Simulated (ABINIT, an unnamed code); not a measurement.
# Sr2TaGaO6 (I4/m): G0W0 on several meshes in ABINIT

Wanted: mesh dependence and cost of G0W0 for Sr2TaGaO6 (I4/m).

Method: LDA and many-body steps on it, plane waves, in ABINIT 10.8.3.

## (1) Set-up

Symmetry: I4/m, No. 87, tetragonal system. Conventional cell: a = 5.575 Å, b = 5.575 Å, c = 7.895 Å, α = 90.00°, β = 90.00°, γ = 90.00°. Sr has 12 O at 2.70 to 2.89 Å nearest. Ta has 6 O at 1.97 to 1.98 Å nearest. Nearest to Ga lie 6 O at 1.97 to 1.98 Å. Nearest to O lie 1 Ga at 1.97 Å and 1 Ta at 1.97 Å and 4 Sr at 2.79 Å. Nearest to O lie 1 Ga at 1.98 Å and 1 Ta at 1.98 Å and 4 Sr at 2.70 to 2.89 Å. Farther neighbours and most contacts between anions are not listed.

The cell and positions come from the Crystallography Open Database and are kept as given unless a step says otherwise. Spin-orbit coupling is left out unless a step names it.

## (2) Empty states on the mesh, 2×2×2 mesh, 275 bands

This step: ABINIT 10.8.3; DFT, LDA, plane waves, norm-conserving pseudopotentials.

The sums over transitions need many empty states on a uniform mesh; this step solves for them.

Contents of run.abi:

```
acell 3*1.0 Angstrom
rprim 
  -2.787695000000 2.787695000000 3.947450000000
  2.787695000000 -2.787695000000 3.947450000000
  2.787695000000 2.787695000000 -3.947450000000
ntypat 4
znucl 38 73 31 8
natom 10
typat 1 1 2 3 4 4 4 4 4 4
xred 
  0.750000000000 0.250000000000 0.500000000000
  0.250000000000 0.750000000000 0.500000000000
  0.500000000000 0.500000000000 0.000000000000
  0.000000000000 0.000000000000 0.000000000000
  0.249900000000 0.249900000000 0.000000000000
  0.750100000000 0.750100000000 0.000000000000
  0.232700000000 0.267100000000 0.499800000000
  0.267100000000 0.767300000000 0.034400000000
  0.767300000000 0.732900000000 0.500200000000
  0.732900000000 0.232700000000 0.965600000000
pp_dirpath "pseudos"
pseudos "Sr.upf, Ta.upf, Ga.upf, O.upf"
ecut 62
ngkpt 2 2 2
nshiftk 1
shiftk 0 0 0
kptopt 1
chksymbreak 0
iscf -2
irdden 1
istwfk *1
nband 275
nbdbuf 24
tolwfr 1e-09
nstep 60
prtvol 0
indata_prefix "in"
outdata_prefix "out"
tmpdata_prefix "tmp"
```

Started as:

```sh
$ OMP_NUM_THREADS=4 mpirun -n 4 abinit run.abi > log
```

Numbers of over 12 decimals in the logs are rounded to 6 here.

The program printed:

```text
.Version 10.8.3 of ABINIT. v10.8.2 released Aug 2026.

 Symmetries : space group I4/m (# 87); Bravais tI (body-center tetrag.)
[... echo of the input left out ...]
== DATASET  1 ==================================================================
-   mpi_nproc: 4, omp_nthreads: 4 (-1 if OMP is not activated)

--- !DatasetInfo
iteration_state: {dtset: 1, }
dimensions: {natom: 10, nkpt: 4, mband: 275, nsppol: 1, nspinor: 1, nspden: 1, mpw: 19339, }
cutoff_energies: {ecut:  62.0, pawecutdg:  -1.0, }
[...]
2.91637    2.92102    2.92102    2.93710    2.94046    2.95740    2.95962    2.96388
   2.96388    2.96691    2.97313    3.02203    3.03291    3.03963    3.04140    3.04791
   3.06260    3.06350    3.06577
 prteigrs : prtvol=0 or 1, do not print more k-points.

== END DATASET(S) ==============================================================
================================================================================

 -outvars: echo values of variables after computation  --------
            nband         275
             nkpt           4
          spgroup          87
 [... the other variables as echoed above ...]

 Calculation completed.
```

Run time: 2.3 min. Hardware: 4 MPI ranks of Arm Neoverse V2, shared host; peak memory 0.89 GiB; 19 min of CPU time.

Numbers from this step:

| Item | Value |
| --- | --- |
| gap | 3.980 eV |
| k of the valence top | 0, 0, 0 |
| k of the conduction bottom | 0, 0, 0 |
| least direct gap | 3.980 eV |
| k points computed | 4 |
| lowest point of the top converged band, above the valence top | 71.0517 eV |

On this mesh the gap is 3.980 eV.

The density comes from a self-consistent run that is not shown.

## (3) Screening, 2×2×2 mesh, 133 bands, screening to 114.3 eV

The RPA dielectric matrix is built and inverted for each q.

This step: RPA screening on LDA, plane waves, norm-conserving pseudopotentials.

Changes to run.abi since step 2:

```diff
@@ -28,10 +28,11 @@
 chksymbreak 0
-iscf -2
-irdden 1
 istwfk *1
-nband 275
-nbdbuf 24
-tolwfr 1e-09
-nstep 60
-prtvol 0
+occopt 1
+irdwfk 1
+optdriver 3
+nband 133
+ecuteps 4.2
+inclvkb 2
+awtr 1
+symchi 1
 indata_prefix "in"
```

Started as:

```sh
$ OMP_NUM_THREADS=1 mpirun -n 16 abinit run.abi > log
```

The program printed:

```text
.Version 10.8.3 of ABINIT. v10.8.2 released Aug 2026.

 Symmetries : space group I4/m (# 87); Bravais tI (body-center tetrag.)
[... echo of the input left out ...]
== DATASET  1 ==================================================================
-   mpi_nproc: 16, omp_nthreads: 1 (-1 if OMP is not activated)

--- !DatasetInfo
iteration_state: {dtset: 1, }
dimensions: {natom: 10, nkpt: 4, mband: 133, nsppol: 1, nspinor: 1, nspden: 1, mpw: 19339, }
cutoff_energies: {ecut:  62.0, pawecutdg:  -1.0, }
electrons: {nelect:   1.04000000E+02, charge:   0.00000000E+00, occopt:   1.00000000E+00, tsmear:   1.00000000E-02, }

 SCREENING: Calculation of the susceptibility and dielectric matrices

 Based on a program developped by R.W. Godby, V. Olevano, G. Onida, and L. Reining.
 Incorporated in ABINIT by V. Olevano, G.-M. Rignanese, and M. Torrent.
.Using double precision arithmetic ; gwpc =  8

[... cell and pseudopotentials left out ...]
--------------------------------------------------------------------------------

 ==== K-mesh for the wavefunctions ====
 Number of points in the irreducible wedge :     4
[... list of points left out ...]
 Together with  8 symmetry operations and time-reversal symmetry
 yields     8 points in the full Brillouin Zone.

 ==== Q-mesh for the screening function ====
 Number of points in the irreducible wedge :     4
[... list of points left out ...]
 Together with  8 symmetry operations and time-reversal symmetry
 yields     8 points in the full Brillouin Zone.

 setmesh: FFT mesh size selected  =    72x   72x   72
          total number of points  =       373248

 vcoul_init : cutoff-mode = AUXILIARY_FUNCTION
 q-points for optical limit:   1
     1)      0.000010    0.000020    0.000030

- screening: taking advantage of time-reversal symmetry
- Maximum band index for partially occupied states nbvw = 52
- Remaining bands to be divided among processors   nbcw = 81
- Number of bands treated by each node ~5

 Number of electrons calculated from density =  104.0000; Expected =  104.0000
 average of density, n =  0.125594
 r_s =    1.2387
 omega_plasma =   34.1854 [eV]

 calculating chi0 at frequencies [eV] :
  1    0.000000E+00    0.000000E+00
  2    0.000000E+00    3.418538E+01

--------------------------------------------------------------------------------
  q-point number  1        q = ( 0.000000, 0.000000, 0.000000) [r.l.u.]
--------------------------------------------------------------------------------
[... chi0 elements left out ...]
 For q-point:  0.000010 0.000020 0.000030
  dielectric constant =   4.9879
  dielectric constant without local fields =   5.5096

  Average fulfillment of the sum rule on Im[epsilon] for q-point    1 :     35.55  [%]
[... wings left out ...]
  q-point number  2        q = ( 0.500000, 0.000000, 0.000000) [r.l.u.]
--------------------------------------------------------------------------------
[... chi0 elements left out ...]
  Average fulfillment of the sum rule on Im[epsilon] for q-point    2 :     41.41  [%]

 [... 2 further q-points ...]
```

The job ended after 80 s (16 MPI ranks; peak memory 29 GiB).

Numbers from this step:

```yaml
eps_infinity_with_local_fields_on_this_mesh_along_the_program_s_q_direction: 4.988
the_same_without_local_fields: 5.510
plasma_frequency: 34.19 eV
plane_waves_in_the_screening_matrix: 331
```

Local fields lower ε∞ by 9 %. On a Γ-centred mesh this coarse the value itself is usually too large, while a short band sum pulls it down.

## (4) 2×2×2

The self-energy is evaluated for the states that the input lists, and the levels follow from it, in one-shot runs by the linearised quasiparticle equation.

This step: G0W0 on LDA, plane waves, norm-conserving pseudopotentials.

Changes to run.abi since step 3:

```diff
@@ -31,8 +31,15 @@
 irdwfk 1
-optdriver 3
+optdriver 4
 nband 133
+gwcalctyp 0
+ecutsigx 62
+symsigma 1
+nkptgw 1
+kptgw 
+  0.0000000000 0.0000000000 0.0000000000
+bdgw 
+  51 54
 ecuteps 4.2
-inclvkb 2
-awtr 1
-symchi 1
+irdscr 1
+ppmodel 1
 indata_prefix "in"
```

The program printed:

```text
.Version 10.8.3 of ABINIT. v10.8.2 released Aug 2026.

 Symmetries : space group I4/m (# 87); Bravais tI (body-center tetrag.)
[... echo of the input left out ...]
== DATASET  1 ==================================================================
-   mpi_nproc: 16, omp_nthreads: 1 (-1 if OMP is not activated)

--- !DatasetInfo
iteration_state: {dtset: 1, }
dimensions: {natom: 10, nkpt: 4, mband: 133, nsppol: 1, nspinor: 1, nspden: 1, mpw: 19339, }
cutoff_energies: {ecut:  62.0, pawecutdg:  -1.0, }
electrons: {nelect:   1.04000000E+02, charge:   0.00000000E+00, occopt:   1.00000000E+00, tsmear:   1.00000000E-02, }

 SIGMA: Calculation of the GW corrections

 Based on a program developped by R.W. Godby, V. Olevano, G. Onida, and L. Reining.
 Incorporated in ABINIT by V. Olevano, G.-M. Rignanese, and M. Torrent.
.Using double precision arithmetic ; gwpc =  8

[... cell and pseudopotentials left out ...]
--------------------------------------------------------------------------------

 ==== K-mesh for the wavefunctions ====
 Number of points in the irreducible wedge :     4
[... list of points left out ...]
 Together with  8 symmetry operations and time-reversal symmetry
 yields     8 points in the full Brillouin Zone.

 ==== Q-mesh for screening function ====
 Number of points in the irreducible wedge :     4
[... list of points left out ...]
 Together with  8 symmetry operations and time-reversal symmetry
 yields     8 points in the full Brillouin Zone.

 vcoul_init : cutoff-mode = AUXILIARY_FUNCTION
 q-points for optical limit:   1
     1)      0.000010    0.000020    0.000030
 setmesh: FFT mesh size selected  =   120x  120x  120
          total number of points  =      1728000

 Number of electrons calculated from density =  104.0000; Expected =  104.0000
 average of density, n =  0.125594
 r_s =    1.2387
 omega_plasma =   34.1854 [eV]

 === KS Band Gaps ===
  >>>> For spin  1
   Minimum direct gap =   3.9803 [eV], located at k-point      :   0.0000  0.0000  0.0000
   Fundamental gap    =   3.9803 [eV], Top of valence bands at :   0.0000  0.0000  0.0000
                                       Bottom of conduction at :   0.0000  0.0000  0.0000
 SIGMA fundamental parameters:
 PLASMON POLE MODEL  1
 number of plane-waves for SigmaX                19339
 number of plane-waves for SigmaC and W            331
 number of plane-waves for wavefunctions         19339
 number of bands                                   133
 number of independent spin polarizations            1
 number of spinorial components                      1
 number of k-points in IBZ                           4
 number of q-points in IBZ                           4
 number of symmetry operations                       8
 number of k-points in BZ                            8
 number of q-points in BZ                            8
 number of frequencies for dSigma/dE                 9
 frequency step for dSigma/dE [eV]                0.25
 number of omega for Sigma on real axis              0
 max omega for Sigma on real axis  [eV]           0.00
 zcut for avoiding poles [eV]                     0.10

 EPSILON^-1 parameters (SCR file):
 dimension of the eps^-1 matrix on file            331
 dimension of the eps^-1 matrix used               331
 number of plane-waves for wavefunctions         19339
 number of bands                                   133
 number of q-points in IBZ                           4
 number of frequencies                               2
 number of real frequencies                          1
 number of imag frequencies                          1

 matrix elements of self-energy operator (all in [eV])

 Perturbative Calculation

--- !SelfEnergy_ee
iteration_state: {dtset: 1, }
kpoint     : [   0.000,    0.000,    0.000, ]
spin       : 1
KS_gap     :    3.980
QP_gap     :    5.546
Delta_QP_KS:    1.565
data: !SigmaeeData |
     Band     E0 <VxcDFT>   SigX SigC(E0)      Z dSigC/dE  Sig(E)    E-E0       E
       51   6.480 -19.904 -24.670   4.945   0.794  -0.259 -19.762   0.143   6.622
       52   6.480 -19.904 -24.670   4.945   0.794  -0.259 -19.762   0.143   6.622
       53  10.460 -17.219 -12.351  -2.833   0.839  -0.192 -15.511   1.708  12.168
       54  10.460 -17.219 -12.351  -2.833   0.839  -0.192 -15.511   1.708  12.168

== END DATASET(S) ==============================================================
================================================================================

 -outvars: echo values of variables after computation  --------
           etotal      0.0000000000E+00
            nband         133
             nkpt           4
          spgroup          87
 [... the other variables as echoed above ...]

 Calculation completed.
```

Elapsed: 10 s, on 16 MPI ranks; peak memory 11 GiB.

This step gave:

```yaml
g0w0_gap_on_the_points_computed: 5.546 eV
starting_gap_on_the_mesh: 3.980 eV
k_of_the_valence_top: 0, 0, 0
k_of_the_conduction_bottom: 0, 0, 0
z_at_the_valence_top: 0.794
z_at_the_conduction_bottom: 0.839
least_direct_g0w0_gap_on_the_computed_points: 5.546 eV
```

The gap on the mesh goes from 3.98 eV to 5.55 eV, a correction of +1.57 eV.

## (5) Empty states on the mesh, 4×4×4 mesh, 145 bands

This step: DFT, LDA, plane waves, norm-conserving pseudopotentials.

Changes to run.abi since step 4:

```diff
@@ -23,3 +23,3 @@
 ecut 62
-ngkpt 2 2 2
+ngkpt 4 4 4
 nshiftk 1
@@ -28,18 +28,10 @@
 chksymbreak 0
+iscf -2
+irdden 1
 istwfk *1
-occopt 1
-irdwfk 1
-optdriver 4
-nband 133
-gwcalctyp 0
-ecutsigx 62
-symsigma 1
-nkptgw 1
-kptgw 
-  0.0000000000 0.0000000000 0.0000000000
-bdgw 
-  51 54
-ecuteps 4.2
-irdscr 1
-ppmodel 1
+nband 145
+nbdbuf 12
+tolwfr 1e-09
+nstep 60
+prtvol 0
 indata_prefix "in"
```

Started as:

```sh
$ OMP_NUM_THREADS=1 mpirun -n 14 abinit run.abi > log
```

The program printed:

```text
.Version 10.8.3 of ABINIT. v10.8.2 released Aug 2026.

 Symmetries : space group I4/m (# 87); Bravais tI (body-center tetrag.)
[... echo of the input left out ...]
== DATASET  1 ==================================================================
-   mpi_nproc: 14, omp_nthreads: 1 (-1 if OMP is not activated)

--- !DatasetInfo
iteration_state: {dtset: 1, }
dimensions: {natom: 10, nkpt: 14, mband: 145, nsppol: 1, nspinor: 1, nspden: 1, mpw: 19372, }
cutoff_energies: {ecut:  62.0, pawecutdg:  -1.0, }
[...]
1.55235    1.55403    1.55504    1.55504    1.57575    1.57693    1.60779    1.60779
   1.62906    1.65560    1.70763    1.73340    1.73507    1.73511    1.77921    1.78107
   1.80616
 prteigrs : prtvol=0 or 1, do not print more k-points.

== END DATASET(S) ==============================================================
================================================================================

 -outvars: echo values of variables after computation  --------
            nband         145
             nkpt          14
          spgroup          87
 [... the other variables as echoed above ...]

 Calculation completed.
```

Run time: 2 min. Hardware: 14 MPI ranks; peak memory 2.2 GiB; 28 min of CPU time.

This step gave:

| Item | Value |
| --- | --- |
| gap | 3.980 eV |
| k of the valence top | 0, 0, 0 |
| k of the conduction bottom | 0, 0, 0 |
| least direct gap | 3.980 eV |
| k points computed | 14 |
| lowest point of the top converged band, above the valence top | 36.40 eV |

On this mesh the gap is 3.980 eV.

## (6) Screening, 4×4×4 mesh, 133 bands, screening to 114.3 eV

This step: RPA screening on LDA, plane waves, norm-conserving pseudopotentials.

Changes to run.abi since step 5:

```diff
@@ -28,10 +28,11 @@
 chksymbreak 0
-iscf -2
-irdden 1
 istwfk *1
-nband 145
-nbdbuf 12
-tolwfr 1e-09
-nstep 60
-prtvol 0
+occopt 1
+irdwfk 1
+optdriver 3
+nband 133
+ecuteps 4.2
+inclvkb 2
+awtr 1
+symchi 1
 indata_prefix "in"
@@ -39 +40,2 @@
 tmpdata_prefix "tmp"
+gwmem 10
```

Started as:

```sh
$ OMP_NUM_THREADS=1 mpirun -n 16 abinit run.abi > log
```

The program printed:

```text
.Version 10.8.3 of ABINIT. v10.8.2 released Aug 2026.

 Symmetries : space group I4/m (# 87); Bravais tI (body-center tetrag.)
[... echo of the input left out ...]
== DATASET  1 ==================================================================
-   mpi_nproc: 16, omp_nthreads: 1 (-1 if OMP is not activated)

--- !DatasetInfo
iteration_state: {dtset: 1, }
dimensions: {natom: 10, nkpt: 14, mband: 133, nsppol: 1, nspinor: 1, nspden: 1, mpw: 19372, }
cutoff_energies: {ecut:  62.0, pawecutdg:  -1.0, }
electrons: {nelect:   1.04000000E+02, charge:   0.00000000E+00, occopt:   1.00000000E+00, tsmear:   1.00000000E-02, }

 SCREENING: Calculation of the susceptibility and dielectric matrices

 Based on a program developped by R.W. Godby, V. Olevano, G. Onida, and L. Reining.
 Incorporated in ABINIT by V. Olevano, G.-M. Rignanese, and M. Torrent.
.Using double precision arithmetic ; gwpc =  8

[... cell and pseudopotentials left out ...]
--------------------------------------------------------------------------------

 ==== K-mesh for the wavefunctions ====
 Number of points in the irreducible wedge :    14
[... list of points left out ...]
 Together with  8 symmetry operations and time-reversal symmetry
 yields    64 points in the full Brillouin Zone.

 ==== Q-mesh for the screening function ====
 Number of points in the irreducible wedge :    14
[... list of points left out ...]
 Together with  8 symmetry operations and time-reversal symmetry
 yields    64 points in the full Brillouin Zone.

 setmesh: FFT mesh size selected  =    72x   72x   72
          total number of points  =       373248

 vcoul_init : cutoff-mode = AUXILIARY_FUNCTION
 q-points for optical limit:   1
     1)      0.000010    0.000020    0.000030

- screening: taking advantage of time-reversal symmetry
- Maximum band index for partially occupied states nbvw = 52
- Remaining bands to be divided among processors   nbcw = 81
- Number of bands treated by each node ~5

 Number of electrons calculated from density =  104.0000; Expected =  104.0000
 average of density, n =  0.125594
 r_s =    1.2387
 omega_plasma =   34.1854 [eV]

 calculating chi0 at frequencies [eV] :
  1    0.000000E+00    0.000000E+00
  2    0.000000E+00    3.418538E+01

--------------------------------------------------------------------------------
  q-point number  1        q = ( 0.000000, 0.000000, 0.000000) [r.l.u.]
--------------------------------------------------------------------------------
[... chi0 elements left out ...]
 For q-point:  0.000010 0.000020 0.000030
  dielectric constant =   4.3839
  dielectric constant without local fields =   4.8696

  Average fulfillment of the sum rule on Im[epsilon] for q-point    1 :     35.53  [%]
[... wings left out ...]
  q-point number  2        q = ( 0.250000, 0.000000, 0.000000) [r.l.u.]
--------------------------------------------------------------------------------
[... chi0 elements left out ...]
  Average fulfillment of the sum rule on Im[epsilon] for q-point    2 :     46.07  [%]

 [... 12 further q-points ...]
```

It took 32 min on 16 MPI ranks; peak memory 13 GiB; 8.5 h of CPU time.

This step gave:

```
ε∞ with local fields, on this mesh, along the program's q direction : 4.384
the same without local fields                                       : 4.870
plasma frequency                                                    : 34.19 eV
plane waves in the screening matrix                                 : 331
```

[end of part 1 of 2]

[Paths, hosts, dates, memory and timing lines, banners, echoed tables and standing remarks are left out of the program output.]

[Logs are printed without paths, hosts, clocks, repeated set-up lines and the standing remarks that a program may print on its own settings, such as how far it seeks lower states.]

[Runs of the session that timed out or met a known fault of the program may be left out.]

[Hosts, paths, dates, database ids (printed as entryN), source tags and the programs' standing remarks are cut or masked in the printed files.]

[G0W0 gaps are taken among the corrected bands and points alone; a level outside them can change the order at an edge.]

[Where the unnamed code stands beside ABINIT at settings called matched, ABINIT's density can come from a denser mesh and the files from another edition; pairs whose starting gaps differed by over 0.03 eV were left out, so agreement reads better than it is.]
